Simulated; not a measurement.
# Irreducible k-points of a Γ-centred 7×7×7 mesh for zincblende GaP

## Problem

A ground-state calculation for a crystal solves the electronic problem separately at each k-point of a mesh. Points related by symmetry have the same energies, so only one of each set has to be computed, and the run time is nearly proportional to the number of sets. Anyone planning a series of runs on GaP therefore wants this number beforehand.

GaP in the zincblende structure (space group F-43m) has two atoms in its primitive cell. The mesh contains Γ and divides each primitive reciprocal vector into equal parts.

| quantity | symbol | value | unit | origin |
| --- | --- | --- | --- | --- |
| divisions along reciprocal vector 1 | n_1 | 7 | – | setting of the run |
| divisions along reciprocal vector 2 | n_2 | 7 | – | setting of the run |
| divisions along reciprocal vector 3 | n_3 | 7 | – | setting of the run |
| order of the point group | ∣P∣ | 24 | – | from the space group |
| order of the group acting on k (point group with k → −k added) | ∣G∣ | 48 | – | from the space group |
| mesh points with k ≡ −k | F(I) | 1 | – | 2 for each even division and 1 for each odd one, multiplied |

(a) Show which k-points have equal energies, and find the group G that relates them, given that the crystal has no inversion centre.

(b) Estimate the number of inequivalent points by a simple division, and say why this is a lower bound.

(c) Find the exact number by counting the mesh points that each operation leaves in place.

(d) What share of the ideal saving is reached, and how many points remain if a distortion leaves only time reversal?

## Which k-points share their energies

Let R be one of the 24 point operations about a Ga nucleus, and let ψ be a Bloch state of energy Eₙ(k), so that for every lattice vector T

ψ(r + T) = exp(ik·T) ψ(r).

The transformed state φ(r) = ψ(R⁻¹r) has the same energy, because R leaves the Hamiltonian unchanged. Under a lattice translation

φ(r + T) = ψ(R⁻¹r + R⁻¹T) = exp(ik·R⁻¹T) φ(r) = exp(i(Rk)·T) φ(r).

It is a Bloch state at Rk, hence

Eₙ(Rk) = Eₙ(k).

Without magnetism or spin-orbit coupling the Hamiltonian is real, so ψ* is also a solution of the same energy. Its wave vector is −k, and

Eₙ(−k) = Eₙ(k).

Time reversal thus supplies the inversion that the crystal lacks. G consists of every R and every −R, which makes 48 operations. Some of them are not symmetries of the crystal: the mirror kₓ → −kₓ, for example, is a twofold rotation about x followed by k → −k.

## The rough division

The mesh has

N = n₁ n₂ n₃ = 7 × 7 × 7 = 343 points.

A general point has |G| images, itself included. If all points were general, the number of sets would be

N/|G| = 343/48 = 7.15.

No point has more than 48 images, so the true number cannot be smaller. It is larger because points on axes and mirror planes have fewer images.

## Counting fixed points

Let G_k be the set of operations that leave k in place, up to a reciprocal-lattice vector. Each image of k is reached by |G_k| operations, so k has |G|/|G_k| distinct images. Now count all pairs (R, k) with Rk ≡ k, first by operation and then by point:

Σ_R F(R) = Σ_k |G_k| = |G| Σ_k 1/(number of images of k).

In the last sum each set of equivalent points contributes exactly 1. This gives Burnside's lemma,

N_irr = (1/|G|) Σ_R F(R).

To find F(R), use cubic axes and write k = (2π/a)(x, y, z)/7, where a is the cubic lattice constant. The reciprocal lattice of an fcc crystal consists of integer triples, in units of 2π/a, that are all even or all odd. Mesh points therefore have x, y, z all even or all odd, and two of them coincide when their triples differ by 7 times such a triple. Since 7 is odd, this happens exactly when x, y and z agree modulo 7. Each mesh point thus has its own label of three remainders, which may be taken from −3 to 3, and all 343 labels occur.

On these labels G acts by permuting the coordinates and changing their signs:

- A mirror requires x ≡ −x, hence x = 0, or x ≡ ±y. Two coordinates stay free, and F = 7 × 7 = 49.
- A rotation leaves one free coordinate along its axis, and F = 7.
- The inversion and the rotoinversions require every coordinate to equal its own negative. Only Γ remains, and F = 1.

The labels also take care of the zone faces. The point (2π/a)(1, 1/7, 1/7) lies on a face, and the mirror x → −x shifts it by a reciprocal-lattice vector. Its label (0, 1, 1) shows at once that it is fixed.

operations of G on this mesh, gathered by kind and by the number of mesh points that each leaves in place (from the rotation matrices in the basis of the cell: F counts the solutions of (Rᵀ − 1)k = integer vector on the mesh):

| kind of operation | number of operations | fixed points F of each | product |
| --- | --- | --- | --- |
| identity | 1 | 343 | 343 |
| mirror | 9 | 49 | 441 |
| fourfold rotation | 6 | 7 | 42 |
| threefold rotation | 8 | 7 | 56 |
| twofold rotation | 9 | 7 | 63 |
| fourfold rotoinversion | 6 | 1 | 6 |
| inversion | 1 | 1 | 1 |
| threefold rotoinversion | 8 | 1 | 8 |

The last column adds up to

Σ_R F(R) = 960,

and therefore

N_irr = 960/48 = 20.

A direct listing confirms this. A set of equivalent points is fixed by the magnitudes of its three remainders, chosen from 0, 1, 2, 3 without regard to order. Four choices have all magnitudes equal, twelve have exactly two equal, and four have all different: twenty in all. Only the choice 1, 2, 3 has magnitudes that are all different and non-zero, so only one of the twenty sets has the full 48 members.

## The saving, and what a distortion costs

The saving against the full mesh is

N/N_irr = 343/20 = 17.1,

and its share of the ideal factor |G| is

η = 17.1/48 = 0.36.

The mirrors are the main reason. They contribute 441 to the sum, more than the 343 of the identity. For an odd number n of divisions the two terms are 9n² and n³, with ratio 9/n, so the saving approaches 48 only when n is much larger than 9.

If only time reversal survives, the group is the identity and k → −k, and the lemma gives

N_TR = (N + F(I))/2 = (343 + 1)/2 = 172.

This is 172/20 = 8.6 times the work of the undistorted crystal.

## Comparison with the program's reduction

| quantity | this estimate | held against | unit | estimate less reference |
| --- | --- | --- | --- | --- |
| irreducible k-points, against the number that the program reduced the mesh to | 20 | 20 (a) | – | 0 |
| rough estimate, against the same number | 7.15 | 20 (a) | – | −12.8 (−64 %) |

(a) Full calculation: unnamed code, DFT, PBE, plane-wave PAW, default files, scalar-relativistic, ground state.

The reference is the number of points to which a density-functional program reduced this mesh; the starting structure came from the Crystallography Open Database. The program found all 24 point operations of the crystal, and together with time reversal these must give the exact count, as they do. The functional plays no part in it, so the agreement says nothing about the accuracy of the energies.

The rough division is 64 % too low. The cause is shown by the listing: it treats every set as having 48 members, and only one does.

## Use in planning calculations

The count sets the computing budget for a study of GaP. A displaced atom, as in a phonon calculation, or a general strain can raise the number of points from 20 to as many as 172. If magnetic order or a magnetic field also removes time reversal, all 343 may be needed. A time budget can bear an error of some tens of per cent, but not the rough division's shortfall of almost a factor of three.

Two other uses bear no error at all. To share the points evenly among groups of processors, the exact integer is needed: 20 divides among 4, 5 or 10 groups. And if a run on the ideal crystal reports any other number for this mesh, the cell, the atomic positions or the symmetry settings should be checked before the run continues.

Measured cost: 7 s on 4 threads of AMD EPYC 7R13 (Zen 3), shared host (SCF and bands, PBE, GaP, 2 atoms, k-mesh 7×7×7, cutoff 420 eV).
